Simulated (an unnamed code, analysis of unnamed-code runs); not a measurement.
## H centre (neutral interstitial F) in CaF2: hyperfine coupling, r2SCAN

Subject: H centre (neutral interstitial F) in CaF2. Wanted: its hyperfine coupling, in one set-up (r2SCAN, 108-site cell, r2SCAN lattice, 500 eV, k: the single point 1/4 1/4 1/4). The model is a cell of 108 host atoms with 1 F put in. The isotropic coupling follows from the spin density at the nucleus, the nuclear g-factor and the total spin. A meta-GGA costs about twice a GGA and mends lattice constants and part of the gap.

**The experiment.** 19F on the interstitial side, contact part, printed as 230 G: 644.6 MHz, by EPR (spin resonance) (quoted in “Geometry and charge distribution of H centres in the fluorite structure”, 1981, S Parker, K S Song, C R A Catlow and A M Stoneham, quoting earlier work (1974)). 19F on the lattice side, contact part, printed as 221 G: 619.4 MHz, by EPR (spin resonance) (quoted in “Geometry and charge distribution of H centres in the fluorite structure”, 1981, S Parker, K S Song, C R A Catlow and A M Stoneham, quoting earlier work (1974)). The calculation is set beside it at the end.

Program: the unnamed code. Level of theory: plane-wave PAW DFT, r2SCAN; relaxation of all atoms of a defect supercell. Results are calculated unless marked as measured.

### Step 1. Set-up

The cell holds 109 atoms: 36 Ca and 73 F. Its edges and angles: a = 11.537 Å, b = 11.537 Å, c = 15.383 Å, α = 60.0°, β = 60.0°, γ = 60.0°. It derives from CaF2 (space group Fm-3m). Nearest the centre at fractional (0.332, 0.445, 0.584): F109 at 0.80 Å, F56 at 1.15 Å, Ca58 at 2.22 Å, Ca67 at 2.22 Å, Ca55 at 2.22 Å, F9 at 2.35 Å, F21 at 2.35 Å, F18 at 2.35 Å.

The host's primitive cell comes from a first run (plane-wave PAW DFT, r2SCAN; relaxation of the host's cell and atoms): vectors of 3.846, 3.846 and 3.846 Å. That is 13.41 Å³ an atom, 1.3 % under the diffraction cell's volume. The supercell is built on it.

### Step 2. Relaxation, charge 0

Every later number rests on the structure around the defect, so the atoms are relaxed at the host's lattice first.

Input file relax/input.yaml:

```yaml
relax:
  f_tol: 0.02
  max_steps: 80
  escape_saddle: false
crystal:
  lattice:
    - [0.0, 8.15821293, 8.15821293]
    - [8.15821293, 0.0, 8.15821293]
    - [10.87761723, 10.87761723, 0.0]
  atoms:
    - { symbol: Ca, position: [0.0, 0.0, 0.0] }
    - { symbol: F, position: [0.083333333, 0.083333333, 0.0625] }
[... 3 atom lines left out ...]
    - { symbol: F, position: [0.25, 0.25, 0.4375] }
[... 2 atom lines left out ...]
    - { symbol: F, position: [0.25, 0.25, 0.6875] }
[... 1 atom line left out ...]
    - { symbol: F, position: [0.083333333, 0.083333333, 0.8125] }
    - { symbol: F, position: [0.25, 0.25, 0.9375] }
[... 5 atom lines left out ...]
    - { symbol: F, position: [0.25, 0.583333333, 0.4375] }
[... 1 atom line left out ...]
    - { symbol: F, position: [0.083333333, 0.416666667, 0.5625] }
    - { symbol: F, position: [0.25, 0.583333333, 0.6875] }
    - { symbol: Ca, position: [0.0, 0.333333333, 0.75] }
    - { symbol: F, position: [0.083333333, 0.416666667, 0.8125] }
[... 5 atom lines left out ...]
    - { symbol: F, position: [0.083333333, 0.75, 0.3125] }
    - { symbol: F, position: [0.25, 0.916666667, 0.4375] }
    - { symbol: Ca, position: [0.0, 0.666666667, 0.5] }
    - { symbol: F, position: [0.083333333, 0.75, 0.5625] }
[... 1 atom line left out ...]
    - { symbol: Ca, position: [0.0, 0.666666667, 0.75] }
    - { symbol: F, position: [0.083333333, 0.75, 0.8125] }
[... 6 atom lines left out ...]
    - { symbol: F, position: [0.583333333, 0.25, 0.4375] }
[... 1 atom line left out ...]
    - { symbol: F, position: [0.416666667, 0.083333333, 0.5625] }
    - { symbol: F, position: [0.583333333, 0.25, 0.6875] }
    - { symbol: Ca, position: [0.333333333, 0.0, 0.75] }
    - { symbol: F, position: [0.416666667, 0.083333333, 0.8125] }
[... 5 atom lines left out ...]
    - { symbol: F, position: [0.416666667, 0.416666667, 0.3125] }
    - { symbol: F, position: [0.583333333, 0.583333333, 0.4375] }
    - { symbol: Ca, position: [0.333333333, 0.333333333, 0.5] }
    - { symbol: F, position: [0.45382554, 0.404280376, 0.553210282] }
    - { symbol: F, position: [0.583333333, 0.583333333, 0.6875] }
    - { symbol: Ca, position: [0.333333333, 0.333333333, 0.75] }
    - { symbol: F, position: [0.416666667, 0.416666667, 0.8125] }
[... 4 atom lines left out ...]
    - { symbol: Ca, position: [0.333333333, 0.666666667, 0.25] }
    - { symbol: F, position: [0.416666667, 0.75, 0.3125] }
[... 1 atom line left out ...]
    - { symbol: Ca, position: [0.333333333, 0.666666667, 0.5] }
    - { symbol: F, position: [0.416666667, 0.75, 0.5625] }
    - { symbol: F, position: [0.583333333, 0.916666667, 0.6875] }
    - { symbol: Ca, position: [0.333333333, 0.666666667, 0.75] }
[... 8 atom lines left out ...]
    - { symbol: Ca, position: [0.666666667, 0.0, 0.5] }
    - { symbol: F, position: [0.75, 0.083333333, 0.5625] }
[... 1 atom line left out ...]
    - { symbol: Ca, position: [0.666666667, 0.0, 0.75] }
[... 5 atom lines left out ...]
    - { symbol: Ca, position: [0.666666667, 0.333333333, 0.25] }
    - { symbol: F, position: [0.75, 0.416666667, 0.3125] }
[... 1 atom line left out ...]
    - { symbol: Ca, position: [0.666666667, 0.333333333, 0.5] }
    - { symbol: F, position: [0.75, 0.416666667, 0.5625] }
    - { symbol: F, position: [0.916666667, 0.583333333, 0.6875] }
    - { symbol: Ca, position: [0.666666667, 0.333333333, 0.75] }
[... 5 atom lines left out ...]
    - { symbol: Ca, position: [0.666666667, 0.666666667, 0.25] }
[... 2 atom lines left out ...]
    - { symbol: Ca, position: [0.666666667, 0.666666667, 0.5] }
[... 5 atom lines left out ...]
    - { symbol: F, position: [0.247542, 0.473041, 0.604781] }
basis:
  ecutwfc: 500
  xc_grid: 2
hamiltonian:
  xc: r2scan
kpoints:
  mp_grid: { grid: [1, 1, 1], shift: [0.25, 0.25, 0.25] }
magnetization:
  spin_polarized: true
  initial_magnetization: 1
  spin_locking: { lock_magnetization: hard }
scf:
  occupations: { method: fermi_dirac, width: 0.01 }
  max_iter: 120
output:
  forces: true
checkpoint:
  write: "../relax.run"
  compress: false
  write_wavefunctions: true
  write_every: 100000
```

Started as:

```bash
$ dft run input.yaml --threads 4 --pin off --max-ram 7536MiB --backend cpu --events-out ev --progress --plain --runs-dir out
```

Numbers of over 12 decimals in the logs are rounded to 6 here.

Log:

```text
[... repeated set-up lines and file paths are left out, and long positions are rounded to six places ...]
Warning: This run holds its total moment fixed (magnetization.spin_locking.lock_magnetization: hard) and mixes its density by anderson or broyden (scf.mixing.algorithm, typed or taken by auto). [...]
Engine: dft, aarch64-unknown-linux-gnu
Pseudopotentials: kind: paw
Pseudopotential: Ca, paw, valence charge 10, recommended cutoff 500 eV (meta_gga), Ca.paw
Pseudopotential: F, paw, valence charge 7, recommended cutoff 500 eV (meta_gga), F.paw
Functional definition: r2SCAN
  parameter k0 = 0.174
  parameter k1 = 0.065
  parameter a1 = 4.9479
  exchange = r2scan_x(k0 = k0, k1 = k1, a1 = a1)
  correlation = r2scan_c
Crystal: 109 atoms, lattice volume = 1447.951 Å³
Basis set: ecut = 500 eV, 36685 PW (Γ), exchange–correlation on 180×180×240 points (8 copies of the dense FFT grid, shifted against one another)
Bands: 545, of which v1, the nominal top of the filled ones, is band 436 counted from 1 (435 counted from 0)
Symmetry: 1 space group operations
Space group: P1 (ITA 1), of the structure as read, at distance tolerance 1.1e-4 Å
Magnetic group: BNS 1.1 (UNI 1), of the structure as read, at distance tolerance 1.1e-4 Å
k-points: 1
Non-local potential: Ca, projectors of the file, l = 0: 3, l = 1: 2, l = 2: 2
Non-local potential: F, projectors of the file, l = 0: 2, l = 1: 2, l = 2: 1
PAW form: soft (Blöchl's): semilocal exchange-correlation on the pseudo side does not see the compensation charge
PAW frozen core: Ca, regenerated for the run's functional (the file was generated under x = pbe(κ = 0.804, μ = 0.219515), c = pbe(β = 0.066725))
PAW frozen core: F, regenerated for the run's functional (the file was generated under x = pbe(κ = 0.804, μ = 0.219515), c = pbe(β = 0.066725))
PAW one-centre angular grid: Ca, 302 points (default); XC on 160 Gauss nodes
PAW one-centre angular grid: F, 302 points (default); XC on 160 Gauss nodes
Initial density: superposition of atomic densities (chi_scale 0.1, normalization cell, long waves kept (reshape's long-wave potential 0.36 eV rms))
Starting moments: Σ|m| = 1 μB on 109 of 109 sites
Initial wavefunctions: pseudopotential atomic-orbital guess
Functional: x = r2scan, c = r2scan; τ floored in thin density (d = 2e-4 eV/Å³)
SCF iter   1: F=—  HF=-125022.186456 eV  |F-HF|=—  |Δ(HF+E_count)|=         —  Δρ=6.97e-2 (↑6.63e-2 ↓6.97e-2)  dr2=2.64e2  dr2_τ=1.43e0  dr2_m=1.09e0  M=1.000 μB ∫|m|=1.120 μB  β_m=1.20  ethr=3.10e-3  ⟨swp⟩=11.0  Hψ=6446  notcnv=0
preconditioner: auto → Resta (q_TF=auto, 2.507 Å⁻¹)  ε∞=8.4  [insulator: Δε(μ)=0.932 eV  Ē_g=7.520 eV  σ=0.010 eV  W_gap=1.00  n_scr=386 (ndim 8)  ℏωp=20.4 eV  f_vac=0.000  D(μ)=0.00/eV (n_scr^D=0)  ε∞_Penn≈8.4]
spin=Collinear: Resta preconditioning applied to the charge; magnetization (m = ρ↑ − ρ↓) channel mixes plain (no charge-response kernel on spin).
SCF iter   2: F=—  HF=-124965.492925 eV  |F-HF|=—  |Δ(HF+E_count)|=    5.67e1  Δρ=3.09e-2 (↑3.08e-2 ↓3.09e-2)  dr2=7.76e1  dr2_τ=7.69e-1  dr2_m=6.81e-3  M=1.000 μB ∫|m|=1.108 μB  β_m=1.20  ethr=3.10e-3  ⟨swp⟩=4.0  Hψ=2179  notcnv=0  defer=202  κ⁻¹=1.0e0(r=1)
SCF iter   3: F=—  HF=-124943.466847 eV  |F-HF|=—  |Δ(HF+E_count)|=    2.20e1  Δρ=1.55e-2 (↑1.55e-2 ↓1.55e-2)  dr2=2.27e1  dr2_τ=9.90e-2  dr2_m=1.69e-2  M=1.000 μB ∫|m|=1.100 μB  β_m=1.20  ethr=3.10e-3  ⟨swp⟩=5.0  Hψ=2153  notcnv=0  defer=210  κ⁻¹=3.9e-2(r=2)
SCF iter   4: F=—  HF=-124937.899651 eV  |F-HF|=—  |Δ(HF+E_count)|=    5.57e0  Δρ=9.07e-3 (↑9.01e-3 ↓9.07e-3)  dr2=5.59e0  dr2_τ=6.90e-2  dr2_m=1.23e-2  M=1.000 μB ∫|m|=1.121 μB  β_m=1.20  ethr=2.61e-3  ⟨swp⟩=4.5  Hψ=2145  notcnv=0  defer=210  κ⁻¹=1.4e-2(r=3)
SCF iter   5: F=—  HF=-124937.111435 eV  |F-HF|=—  |Δ(HF+E_count)|=   7.88e-1  Δρ=5.31e-3 (↑5.28e-3 ↓5.31e-3)  dr2=1.31e0  dr2_τ=3.30e-2  dr2_m=6.26e-3  M=1.000 μB ∫|m|=1.111 μB  β_m=1.20  ethr=6.42e-4  ⟨swp⟩=5.5  Hψ=1968  notcnv=0  defer=210  κ⁻¹=1.7e-3(r=4)
SCF iter   6: F=—  HF=-124937.278793 eV  |F-HF|=—  |Δ(HF+E_count)|=   1.67e-1  Δρ=2.66e-3 (↑2.66e-3 ↓2.56e-3)  dr2=3.85e-1  dr2_τ=6.44e-3  dr2_m=1.26e-2  M=1.000 μB ∫|m|=1.111 μB  β_m=1.20  ethr=1.50e-4  ⟨swp⟩=5.0  Hψ=2078  notcnv=0  defer=210  κ⁻¹=8.9e-4(r=5)
SCF iter   7: F=—  HF=-124937.346469 eV  |F-HF|=—  |Δ(HF+E_count)|=   6.77e-2  Δρ=1.73e-3 (↑1.08e-3 ↓1.73e-3)  dr2=1.08e-1  dr2_τ=2.47e-3  dr2_m=4.91e-3  M=1.000 μB ∫|m|=1.107 μB  β_m=1.20  ethr=4.42e-5  ⟨swp⟩=9.0  Hψ=1727  notcnv=0  defer=210  κ⁻¹=4.5e-4(r=6)
SCF iter   8: F=—  HF=-124937.354682 eV  |F-HF|=—  |Δ(HF+E_count)|=   8.21e-3  Δρ=9.40e-4 (↑9.40e-4 ↓9.16e-4)  dr2=5.56e-2  dr2_τ=1.06e-3  dr2_m=1.83e-4  M=1.000 μB ∫|m|=1.107 μB  β_m=1.20  ethr=1.24e-5  ⟨swp⟩=7.0  Hψ=2092  notcnv=0  defer=210  κ⁻¹=1.7e-4(r=7)
SCF iter   9: F=—  HF=-124937.365663 eV  |F-HF|=—  |Δ(HF+E_count)|=   1.10e-2  Δρ=7.16e-4 (↑6.28e-4 ↓7.16e-4)  dr2=2.28e-2  dr2_τ=5.72e-4  dr2_m=2.16e-4  M=1.000 μB ∫|m|=1.106 μB  β_m=1.20  ethr=6.39e-6  ⟨swp⟩=7.0  Hψ=1723  notcnv=0  defer=215  κ⁻¹=1.8e-5(r=8)
[...]
relax step   4: F+E_penalty+E_count = -124938.26083407 eV  Δ(F+E_penalty+E_count) = -7.147e-2 eV  max|allowed force component| = 1.636e-1 eV/Å  Δτ_max = 0.2000 Å  (10 SCF iters, dr2 threshold 4.84e-6 eV, accepted)
relax step   5: F+E_penalty+E_count = -124938.27904152 eV  Δ(F+E_penalty+E_count) = -1.821e-2 eV  max|allowed force component| = 3.492e-2 eV/Å  Δτ_max = 0.0562 Å  (9 SCF iters, dr2 threshold 2.36e-6 eV, accepted)
relax step   6: F+E_penalty+E_count = -124938.28195788 eV  Δ(F+E_penalty+E_count) = -2.916e-3 eV  max|allowed force component| = 1.491e-2 eV/Å  Δτ_max = 0.0213 Å  (10 SCF iters, accepted)
[...]
relax step   7: F+E_penalty+E_count = -124938.28270187 eV  Δ(F+E_penalty+E_count) = -7.440e-4 eV  max|allowed force component| = 1.823e-2 eV/Å  Δτ_max = 0.0160 Å  (10 SCF iters, accepted)
NSCF: frozen V_eff on 1 k-points
the band table was solved once a step of the walk had ended and its energy, with any forces and stress, was formed, with the checks that follow a solve (4100 applications of the Hamiltonian). They found nothing against the state; [...]
iter 1 solved again at ethr=4.13e-12 eV; its pass at ethr=3.10e-3 eV (dr2=3.60e-8 eV) is discarded
SCF iter   1: F=—  HF=-124938.282702 eV  |F-HF|=—  |Δ(HF+E_count)|=         —  Δρ=1.02e-6 (↑1.02e-6 ↓1.02e-6)  dr2=3.60e-8  dr2_τ=1.28e-9  dr2_m=1.40e-10  M=1.000 μB ∫|m|=1.109 μB  β_m=1.20  ethr=4.13e-12  ⟨swp⟩=3.0  Hψ=3883  notcnv=0
SCF iter   2: F=-124938.282702 eV  HF=-124938.282702 eV  |F-HF|=9.58e-9  |Δ(HF+E_count)|=   8.89e-9  Δρ=7.42e-7 (↑7.42e-7 ↓7.35e-7)  dr2=1.99e-8  dr2_τ=6.64e-10  dr2_m=5.90e-12  M=1.000 μB ∫|m|=1.109 μB  ethr=4.13e-12  ⟨swp⟩=2.0  Hψ=1963  notcnv=0
SCF 8 converged in 2 iterations: F = -124938.282702 eV  dr2 = 1.99e-8
NSCF: frozen V_eff on 1 k-points
the band table was solved once a step of the walk had ended and its energy, with any forces and stress, was formed, with the checks that follow a solve (3039 applications of the Hamiltonian). They found nothing against the state; [...]
SCF converged after 2 iterations
Stability not checked: this state was not tested for a lower state beside it, because the mixer in use, unlike msr1, does not test its closes by its own steps (another_mixer; see scf.mixing.algorithm and scf.lower_state_search)
Magnetization: 1.0000 μB (436.0000 up, 435.0000 down)
Absolute magnetization: 1.1121 μB (∫|ρ↑−ρ↓|, with the PAW one-centre terms)
Spin contamination: 0.0042 ħ² per cell (⟨S²⟩ above its minimum at these occupations)
Per-site moments (μB) at R_I (Å): [(5.688463989127089e-7, 0.964882), (3.3323013163568433e-7, 0.968801), (-3.9776768579647256e-8, 0.968987), [... 106 left out ...]
Free energy (F): -124938.282702 eV
Harris-Foulkes:  -124938.282702 eV  (|F-HF|=9.58e-9)
Internal energy: -124938.282702 eV  (E = F + TS)
E sigma→0 (E₀):  -124938.282702 eV
Fermi energy:    3.469515 (↑ 7.015185, ↓ 3.467558) eV
--- Per-component energies (eV) ---
  E_band       = -7419.777338
  E_kinetic    = 25302.643190
  E_local      = -64495.908323  (includes V_loc(G=0)·N_el)
  E_nonlocal   = 7577.495897
  E_hartree    = 22999.771256
  E_xc         = -10788.730593
  E_vxc        = -15576.101743  (∫ρ·V_xc dr)
  E_paw        = -45921.235573  (= ΣΔE_a)
  E_vpaw       = -7275.499015  (= ΣTr[D̂ρ^β])
  E_aug_tail   = 0.078005  (compensation charges beyond the density's cutoff)
  E_vtau       = 1047.972477  (kinetic-family band-sum trace: ∫τ·v_τ [+ j·A + Jᵃ·Aᵃ] dr)
  E_ewald      = -59602.161030
  E_core_change = -10.235531  (= ΣΔE_core)
  E_smearing   = -0.000000  (= −TS)
  E_closure    = 0.000000  (closes the sum)
  Σ components = -124938.282702   (vs F -124938.282702, Δ=0.00e0)
--- Forces (eV/Å), atoms counted from 1 ---
  atom   1  Ca     0.00051257    -0.00161898     0.00030873
  atom   2  F      0.00216085    -0.00291849    -0.00007124
  [... 6 atoms left out ...]
  atom   9  F      0.00329873    -0.00381896     0.00027233
  [... 8 atoms left out ...]
  atom  18  F      0.00209497     0.00018919    -0.00268003
  [... 2 atoms left out ...]
  atom  21  F     -0.00028439    -0.00374120    -0.00338230
  [... 1 atom left out ...]
  atom  23  F      0.00007663    -0.00100498     0.00010412
  [... 31 atoms left out ...]
  atom  55  Ca     0.00171998     0.00139070     0.00145297
  atom  56  F     -0.01754793     0.01681072     0.01726989
  [... 1 atom left out ...]
  atom  58  Ca    -0.00167320    -0.00066858     0.00192967
  [... 8 atoms left out ...]
  atom  67  Ca    -0.00137633     0.00112485    -0.00133475
  [... 23 atoms left out ...]
  atom  91  Ca     0.00758449    -0.00998131    -0.00784687
  [... 17 atoms left out ...]
  atom 109  F      0.01599647    -0.01522717    -0.01593257
  max |Σ_I F_I| component: 7.66e-2 eV/Å
--- Band table (eV) ---
  k-point 0 ↑: bands = ["-34.3773", "-34.3680", "-34.3667", "-34.3641", [... 537 left out ...] "13.9191", "14.0215", "14.0339", "14.0726"]
  k-point 0 ↓: bands = ["-34.3785", "-34.3697", "-34.3684", "-34.3626", [... 537 left out ...] "13.9230", "14.0249", "14.0366", "14.0768"]
--- Relaxed structure (7 steps of the walk, 7 accepted, 0 SCFs on fresh bases) ---
  F+E_penalty+E_count = -124938.28270187 eV   max|allowed force component| = 1.823e-2 eV/Å
  atoms:
    - { symbol: Ca, position: [0.000220, -0.000523, 0.000111] }
    - { symbol: F, position: [0.083697, 0.082311, 0.062947] }
    [... 6 atoms left out ...]
    - { symbol: F, position: [0.255207, 0.233993, 0.691633] }
    [... 8 atoms left out ...]
    - { symbol: F, position: [0.254983, 0.588851, 0.425512] }
    [... 2 atoms left out ...]
    - { symbol: F, position: [0.255308, 0.588629, 0.691555] }
    [... 1 atom left out ...]
    - { symbol: F, position: [0.080636, 0.413350, 0.819570] }
    [... 31 atoms left out ...]
    - { symbol: Ca, position: [0.327968, 0.333075, 0.499844] }
    - { symbol: F, position: [0.408470, 0.419323, 0.564622] }
    [... 1 atom left out ...]
    - { symbol: Ca, position: [0.328000, 0.332957, 0.754598] }
    [... 8 atoms left out ...]
    - { symbol: Ca, position: [0.328096, 0.672491, 0.499736] }
    [... 23 atoms left out ...]
    - { symbol: Ca, position: [0.673266, 0.331340, 0.498103] }
    [... 17 atoms left out ...]
    - { symbol: F, position: [0.194018, 0.490866, 0.618217] }
```

Run time: 22 min. Hardware: 4 threads of Arm Neoverse V2, shared host; peak memory 6.5 GiB.

(Part 1 of 2 ends here.)

[Logs are printed without paths, hosts, clocks, repeated set-up lines and the standing remarks that a program may print on its own settings, such as how far it seeks lower states.]

[Hosts, paths, dates, database ids (printed as entryN), source tags and the programs' standing remarks are cut or masked in the printed files.]

[For some hosts the program warned that the k-mesh of the response run may be too coarse for force constants and the static dielectric constant; such warnings are not shown here.]
